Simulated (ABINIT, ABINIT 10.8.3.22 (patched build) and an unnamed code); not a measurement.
# RbH (Fm-3m): one GW calculation in two programs

At matched settings, how closely do two programs agree for RbH (Fm-3m)?

Main program and level: ABINIT 10.8.3.22 (patched build) and the unnamed code; LDA and many-body steps on it, plane waves.

The database entry behind the starting cell differs from later determinations by our own check (0.1 to 0.3 % short, probably kX units), so it need not match the best structure at ambient conditions.

### 1. The structure

The structure is cubic, space group Fm-3m (No. 225). The conventional cell has a = 6.037 Å, b = 6.037 Å, c = 6.037 Å, α = 90.00°, β = 90.00°, γ = 90.00°. Nearest to Rb lie 6 H at 3.02 Å. Nearest to H lie 6 Rb at 3.02 Å. Farther neighbours are not listed.

The cell and positions come from the Crystallography Open Database and are kept as given unless a step says otherwise.

### 2. Empty states on the mesh, 4×4×4 mesh, 141 bands

This step: ABINIT 10.8.3.22 (patched build); DFT, LDA, plane waves, norm-conserving pseudopotentials.

The sums over transitions need many empty states on a uniform mesh; this step solves for them.

run.abi reads:

```
acell 3*1.0 Angstrom
rprim 
  0.000000000000 3.018500000000 3.018500000000
  3.018500000000 0.000000000000 3.018500000000
  3.018500000000 3.018500000000 0.000000000000
ntypat 2
znucl 37 1
natom 2
typat 1 2
xred 
  0.000000000000 0.000000000000 0.000000000000
  0.500000000000 0.500000000000 0.500000000000
pp_dirpath "pseudos"
pseudos "Rb.upf, H.upf"
ecut 31
ngkpt 4 4 4
nshiftk 1
shiftk 0 0 0
kptopt 1
chksymbreak 0
iscf -2
irdden 1
istwfk *1
nband 141
nbdbuf 12
tolwfr 1e-09
nstep 60
prtvol 0
indata_prefix "in"
outdata_prefix "out"
tmpdata_prefix "tmp"
```

The run is started by

```bash
abinit run.abi > log
```

Numbers of over 12 decimals in the logs are rounded to 6 here.

Log:

```text
.Version 10.8.3.22 of ABINIT. v10.8.2 released Aug 2026.

 Symmetries : space group Fm -3 m (#225); Bravais cF (face-center cubic)
[... echo of the input left out ...]
== DATASET  1 ==================================================================
-   mpi_nproc: 1, omp_nthreads: -1 (-1 if OMP is not activated)

--- !DatasetInfo
iteration_state: {dtset: 1, }
dimensions: {natom: 2, nkpt: 8, mband: 141, nsppol: 1, nspinor: 1, nspden: 1, mpw: 3119, }
cutoff_energies: {ecut:  31.0, pawecutdg:  -1.0, }
[...]
3.32764    3.32764    3.34072    3.40098    3.40098    3.40098    3.40188    3.40188
   3.40188    3.40420    3.40420    3.40420    3.40424    3.40424    3.40424    3.40614
   3.40614    3.56729    3.56738    3.60480    3.60480
 prteigrs : prtvol=0 or 1, do not print more k-points.

== END DATASET(S) ==============================================================
================================================================================

 -outvars: echo values of variables after computation  --------
            nband         141
             nkpt           8
          spgroup         225
 [... the other variables as echoed above ...]

 Calculation completed.
```

Wall time 99 s (1 MPI rank of Arm Neoverse V1, shared host); peak memory 0.12 GiB.

This step gave:

| Property | Result |
| --- | --- |
| gap | 2.536 eV |
| k of the valence top | 0.5, 0, 0 |
| k of the conduction bottom | 0.5, 0, 0 |
| least direct gap | 2.536 eV |
| k points computed | 8 |
| lowest point of the top converged band, above the valence top | 92.3685 eV |

On this mesh the gap is 2.536 eV.

The density comes from a self-consistent run that is not shown.

### 3. Screening, 4×4×4 mesh, 55 bands, screening to 114.3 eV

The RPA dielectric matrix is built and inverted for each q.

This step: RPA screening on LDA, plane waves, norm-conserving pseudopotentials.

run.abi, as its differences from that of step 2:

```diff
@@ -20,10 +20,11 @@
 chksymbreak 0
-iscf -2
-irdden 1
 istwfk *1
-nband 141
-nbdbuf 12
-tolwfr 1e-09
-nstep 60
-prtvol 0
+occopt 1
+irdwfk 1
+optdriver 3
+nband 55
+ecuteps 4.2
+inclvkb 2
+awtr 1
+symchi 1
 indata_prefix "in"
```

The run is started by

```bash
abinit run.abi > log
```

Log:

```text
.Version 10.8.3.22 of ABINIT. v10.8.2 released Aug 2026.

 Symmetries : space group Fm -3 m (#225); Bravais cF (face-center cubic)
[... echo of the input left out ...]
== DATASET  1 ==================================================================
-   mpi_nproc: 1, omp_nthreads: -1 (-1 if OMP is not activated)

--- !DatasetInfo
iteration_state: {dtset: 1, }
dimensions: {natom: 2, nkpt: 8, mband: 55, nsppol: 1, nspinor: 1, nspden: 1, mpw: 3119, }
cutoff_energies: {ecut:  31.0, pawecutdg:  -1.0, }
electrons: {nelect:   1.00000000E+01, charge:   0.00000000E+00, occopt:   1.00000000E+00, tsmear:   1.00000000E-02, }

 SCREENING: Calculation of the susceptibility and dielectric matrices

 Based on a program developped by R.W. Godby, V. Olevano, G. Onida, and L. Reining.
 Incorporated in ABINIT by V. Olevano, G.-M. Rignanese, and M. Torrent.
.Using double precision arithmetic ; gwpc =  8

[... cell and pseudopotentials left out ...]
--------------------------------------------------------------------------------

 ==== K-mesh for the wavefunctions ====
 Number of points in the irreducible wedge :     8
[... list of points left out ...]
 Together with 48 symmetry operations and time-reversal symmetry
 yields    64 points in the full Brillouin Zone.

 ==== Q-mesh for the screening function ====
 Number of points in the irreducible wedge :     8
[... list of points left out ...]
 Together with 48 symmetry operations and time-reversal symmetry
 yields    64 points in the full Brillouin Zone.

 setmesh: FFT mesh size selected  =    27x   27x   27
          total number of points  =        19683

 vcoul_init : cutoff-mode = AUXILIARY_FUNCTION
 q-points for optical limit:   1
     1)      0.000010    0.000020    0.000030

- screening: taking advantage of time-reversal symmetry
- Maximum band index for partially occupied states nbvw = 5
- Remaining bands to be divided among processors   nbcw = 50
- Number of bands treated by each node ~50

 Number of electrons calculated from density =   10.0000; Expected =   10.0000
 average of density, n =  0.026940
 r_s =    2.0694
 omega_plasma =   15.8327 [eV]

 calculating chi0 at frequencies [eV] :
  1    0.000000E+00    0.000000E+00
  2    0.000000E+00    1.583272E+01

--------------------------------------------------------------------------------
  q-point number  1        q = ( 0.000000, 0.000000, 0.000000) [r.l.u.]
--------------------------------------------------------------------------------
[... chi0 elements left out ...]
 For q-point:  0.000010 0.000020 0.000030
  dielectric constant =   2.9004
  dielectric constant without local fields =   3.3185

  Average fulfillment of the sum rule on Im[epsilon] for q-point    1 :     75.62  [%]
[... wings left out ...]
  q-point number  2        q = ( 0.250000, 0.000000, 0.000000) [r.l.u.]
--------------------------------------------------------------------------------
[... chi0 elements left out ...]
  Average fulfillment of the sum rule on Im[epsilon] for q-point    2 :     89.61  [%]

 [... 6 further q-points ...]
```

The job ended after 16 s (1 MPI rank; peak memory 0.23 GiB).

Numbers from this step:

| Item | Value |
| --- | --- |
| ε∞ with local fields, on this mesh, along the program's q direction | 2.900 |
| the same without local fields | 3.318 |
| plasma frequency | 15.83 eV |
| plane waves in the screening matrix | 169 |

Local fields lower ε∞ by 13 %.

### 4. ABINIT, norm-conserving, Godby-Needs plasmon pole

The self-energy is evaluated for the states that the input lists, and the levels follow from it, in one-shot runs by the linearised quasiparticle equation.

This step: G0W0 on LDA, plane waves, norm-conserving pseudopotentials.

run.abi, as its differences from that of step 3:

```diff
@@ -23,8 +23,17 @@
 irdwfk 1
-optdriver 3
+optdriver 4
 nband 55
+gwcalctyp 0
+ecutsigx 31
+symsigma 1
+nkptgw 2
+kptgw 
+  0.5000000000 0.0000000000 0.0000000000
+  0.0000000000 0.0000000000 0.0000000000
+bdgw 
+  3 8
+  2 9
 ecuteps 4.2
-inclvkb 2
-awtr 1
-symchi 1
+irdscr 1
+ppmodel 1
 indata_prefix "in"
```

The run is started by

```bash
abinit run.abi > log
```

Log:

```text
.Version 10.8.3.22 of ABINIT. v10.8.2 released Aug 2026.

 Symmetries : space group Fm -3 m (#225); Bravais cF (face-center cubic)
[... echo of the input left out ...]
== DATASET  1 ==================================================================
-   mpi_nproc: 1, omp_nthreads: -1 (-1 if OMP is not activated)

--- !DatasetInfo
iteration_state: {dtset: 1, }
dimensions: {natom: 2, nkpt: 8, mband: 55, nsppol: 1, nspinor: 1, nspden: 1, mpw: 3119, }
cutoff_energies: {ecut:  31.0, pawecutdg:  -1.0, }
electrons: {nelect:   1.00000000E+01, charge:   0.00000000E+00, occopt:   1.00000000E+00, tsmear:   1.00000000E-02, }

 SIGMA: Calculation of the GW corrections

 Based on a program developped by R.W. Godby, V. Olevano, G. Onida, and L. Reining.
 Incorporated in ABINIT by V. Olevano, G.-M. Rignanese, and M. Torrent.
.Using double precision arithmetic ; gwpc =  8

[... cell and pseudopotentials left out ...]
--------------------------------------------------------------------------------

 ==== K-mesh for the wavefunctions ====
 Number of points in the irreducible wedge :     8
[... list of points left out ...]
 Together with 48 symmetry operations and time-reversal symmetry
 yields    64 points in the full Brillouin Zone.

 ==== Q-mesh for screening function ====
 Number of points in the irreducible wedge :     8
[... list of points left out ...]
 Together with 48 symmetry operations and time-reversal symmetry
 yields    64 points in the full Brillouin Zone.

 vcoul_init : cutoff-mode = AUXILIARY_FUNCTION
 q-points for optical limit:   1
     1)      0.000010    0.000020    0.000030
 setmesh: FFT mesh size selected  =    45x   45x   45
          total number of points  =        91125

 Number of electrons calculated from density =   10.0000; Expected =   10.0000
 average of density, n =  0.026940
 r_s =    2.0694
 omega_plasma =   15.8327 [eV]

 === KS Band Gaps ===
  >>>> For spin  1
   Minimum direct gap =   2.5356 [eV], located at k-point      :   0.5000  0.0000  0.0000
   Fundamental gap    =   2.5356 [eV], Top of valence bands at :   0.5000  0.0000  0.0000
                                       Bottom of conduction at :   0.5000  0.0000  0.0000
 SIGMA fundamental parameters:
 PLASMON POLE MODEL  1
 number of plane-waves for SigmaX                 3119
 number of plane-waves for SigmaC and W            169
 number of plane-waves for wavefunctions          3119
 number of bands                                    55
 number of independent spin polarizations            1
 number of spinorial components                      1
 number of k-points in IBZ                           8
 number of q-points in IBZ                           8
 number of symmetry operations                      48
 number of k-points in BZ                           64
 number of q-points in BZ                           64
 number of frequencies for dSigma/dE                 9
 frequency step for dSigma/dE [eV]                0.25
 number of omega for Sigma on real axis              0
 max omega for Sigma on real axis  [eV]           0.00
 zcut for avoiding poles [eV]                     0.10

 EPSILON^-1 parameters (SCR file):
 dimension of the eps^-1 matrix on file            169
 dimension of the eps^-1 matrix used               169
 number of plane-waves for wavefunctions          3119
 number of bands                                    55
 number of q-points in IBZ                           8
 number of frequencies                               2
 number of real frequencies                          1
 number of imag frequencies                          1

 matrix elements of self-energy operator (all in [eV])

 Perturbative Calculation

--- !SelfEnergy_ee
iteration_state: {dtset: 1, }
kpoint     : [   0.500,    0.000,    0.000, ]
spin       : 1
KS_gap     :    2.536
QP_gap     :    5.019
Delta_QP_KS:    2.483
data: !SigmaeeData |
     Band     E0 <VxcDFT>   SigX SigC(E0)      Z dSigC/dE  Sig(E)    E-E0       E
        3 -10.629 -15.147 -20.890   3.068   0.777  -0.286 -17.227  -2.080 -12.709
        4 -10.629 -15.147 -20.890   3.068   0.777  -0.286 -17.227  -2.080 -12.709
        5  -0.550 -10.050 -13.445   1.529   0.782  -0.279 -11.508  -1.458  -2.008
        6   1.985  -6.866  -2.799  -2.840   0.836  -0.196  -5.841   1.025   3.010
        7   5.472  -8.410  -3.519  -3.074   0.827  -0.209  -6.907   1.503   6.976
        8   5.472  -8.410  -3.519  -3.074   0.827  -0.209  -6.907   1.503   6.976

--- !SelfEnergy_ee
iteration_state: {dtset: 1, }
kpoint     : [   0.000,    0.000,    0.000, ]
spin       : 1
KS_gap     :    8.543
QP_gap     :   10.953
Delta_QP_KS:    2.410
data: !SigmaeeData |
     Band     E0 <VxcDFT>   SigX SigC(E0)      Z dSigC/dE  Sig(E)    E-E0       E
[...]
7   6.044  -8.470  -3.307  -3.236   0.822  -0.216  -6.885   1.585   7.629
        8   6.044  -8.470  -3.307  -3.236   0.822  -0.216  -6.885   1.585   7.629
        9   6.044  -8.470  -3.307  -3.236   0.822  -0.216  -6.885   1.585   7.629

== END DATASET(S) ==============================================================
================================================================================

 -outvars: echo values of variables after computation  --------
           etotal      0.0000000000E+00
            nband          55
             nkpt           8
          spgroup         225
 [... the other variables as echoed above ...]

 Calculation completed.
```

The job ended after 14 s (1 MPI rank; peak memory 0.25 GiB).

Numbers from this step:

* G0W0 gap on the points computed: 5.018 eV
* starting gap on the mesh: 2.536 eV
* k of the valence top: 0.5, 0, 0
* k of the conduction bottom: 0.5, 0, 0
* Z at the valence top: 0.782
* Z at the conduction bottom: 0.836
* least direct G0W0 gap on the computed points: 5.018 eV

The gap on the mesh goes from 2.54 eV to 5.02 eV, a correction of +2.48 eV.

### 5. Screening, 4×4×4 mesh, 55 bands, screening to 114.3 eV

This step: RPA screening on LDA, plane waves, norm-conserving pseudopotentials.

run.abi, as its differences from that of step 4:

```diff
@@ -23,17 +23,14 @@
 irdwfk 1
-optdriver 4
+optdriver 3
 nband 55
-gwcalctyp 0
-ecutsigx 31
-symsigma 1
-nkptgw 2
-kptgw 
-  0.5000000000 0.0000000000 0.0000000000
-  0.0000000000 0.0000000000 0.0000000000
-bdgw 
-  3 8
-  2 9
 ecuteps 4.2
-irdscr 1
-ppmodel 1
+inclvkb 2
+awtr 1
+symchi 1
+gwcalctyp 2
+nfreqre 16
+freqremax 40 eV
+nfreqim 8
+spmeth 1
+nomegasf 120
 indata_prefix "in"
```

The run is started by

```bash
abinit run.abi > log
```

Log:

```text
.Version 10.8.3.22 of ABINIT. v10.8.2 released Aug 2026.

 Symmetries : space group Fm -3 m (#225); Bravais cF (face-center cubic)
[... echo of the input left out ...]
== DATASET  1 ==================================================================
-   mpi_nproc: 1, omp_nthreads: -1 (-1 if OMP is not activated)

--- !DatasetInfo
iteration_state: {dtset: 1, }
dimensions: {natom: 2, nkpt: 8, mband: 55, nsppol: 1, nspinor: 1, nspden: 1, mpw: 3119, }
cutoff_energies: {ecut:  31.0, pawecutdg:  -1.0, }
electrons: {nelect:   1.00000000E+01, charge:   0.00000000E+00, occopt:   1.00000000E+00, tsmear:   1.00000000E-02, }

 SCREENING: Calculation of the susceptibility and dielectric matrices

 Based on a program developped by R.W. Godby, V. Olevano, G. Onida, and L. Reining.
 Incorporated in ABINIT by V. Olevano, G.-M. Rignanese, and M. Torrent.
.Using double precision arithmetic ; gwpc =  8

[... cell and pseudopotentials left out ...]
--------------------------------------------------------------------------------

 ==== K-mesh for the wavefunctions ====
 Number of points in the irreducible wedge :     8
[... list of points left out ...]
 Together with 48 symmetry operations and time-reversal symmetry
 yields    64 points in the full Brillouin Zone.

 ==== Q-mesh for the screening function ====
 Number of points in the irreducible wedge :     8
[... list of points left out ...]
 Together with 48 symmetry operations and time-reversal symmetry
 yields    64 points in the full Brillouin Zone.

 setmesh: FFT mesh size selected  =    27x   27x   27
          total number of points  =        19683

 vcoul_init : cutoff-mode = AUXILIARY_FUNCTION
 q-points for optical limit:   1
     1)      0.000010    0.000020    0.000030

- screening: taking advantage of time-reversal symmetry
- Maximum band index for partially occupied states nbvw = 5
- Remaining bands to be divided among processors   nbcw = 50
- Number of bands treated by each node ~50

 Number of electrons calculated from density =   10.0000; Expected =   10.0000
 average of density, n =  0.026940
 r_s =    2.0694
 omega_plasma =   15.8327 [eV]

 calculating chi0 at frequencies [eV] :
  1    0.000000E+00    0.000000E+00
  2    2.666667E+00    0.000000E+00
  3    5.333333E+00    0.000000E+00
[...]
23    0.000000E+00    4.032318E+01
 24    0.000000E+00    5.677548E+01

--------------------------------------------------------------------------------
  q-point number  1        q = ( 0.000000, 0.000000, 0.000000) [r.l.u.]
--------------------------------------------------------------------------------
[... chi0 elements left out ...]
  [... further frequencies ...]

 No. of calculated frequencies >  15, stop printing
 For q-point:  0.000010 0.000020 0.000030
  dielectric constant =   2.9108
  dielectric constant without local fields =   3.3318

  Average fulfillment of the sum rule on Im[epsilon] for q-point    1 :     75.63  [%]
[... wings left out ...]
  q-point number  2        q = ( 0.250000, 0.000000, 0.000000) [r.l.u.]
--------------------------------------------------------------------------------
[... chi0 elements left out ...]
  [... further frequencies ...]

 No. of calculated frequencies >  15, stop printing
  Average fulfillment of the sum rule on Im[epsilon] for q-point    2 :     89.62  [%]

 [... 6 further q-points ...]
```

Run time: 28 s. Hardware: 1 MPI rank; peak memory 0.29 GiB.

Numbers from this step:

| Property | Result |
| --- | --- |
| ε∞ with local fields, on this mesh, along the program's q direction | 2.911 |
| the same without local fields | 3.332 |
| plasma frequency | 15.83 eV |
| plane waves in the screening matrix | 169 |

(Continued in part 2 of 2.)

[Paths, hosts, dates, memory and timing lines, banners, echoed tables and standing remarks are left out of the program output.]

[Logs are printed without paths, hosts, clocks, repeated set-up lines and the standing remarks that a program may print on its own settings, such as how far it seeks lower states.]

[Runs of the session that timed out or met a known fault of the program may be left out.]

[Hosts, paths, dates, database ids (printed as entryN), source tags and the programs' standing remarks are cut or masked in the printed files.]

[G0W0 gaps are taken among the corrected bands and points alone; a level outside them can change the order at an edge.]

[Where the unnamed code stands beside ABINIT at settings called matched, ABINIT's density can come from a denser mesh and the files from another edition; pairs whose starting gaps differed by over 0.03 eV were left out, so agreement reads better than it is.]
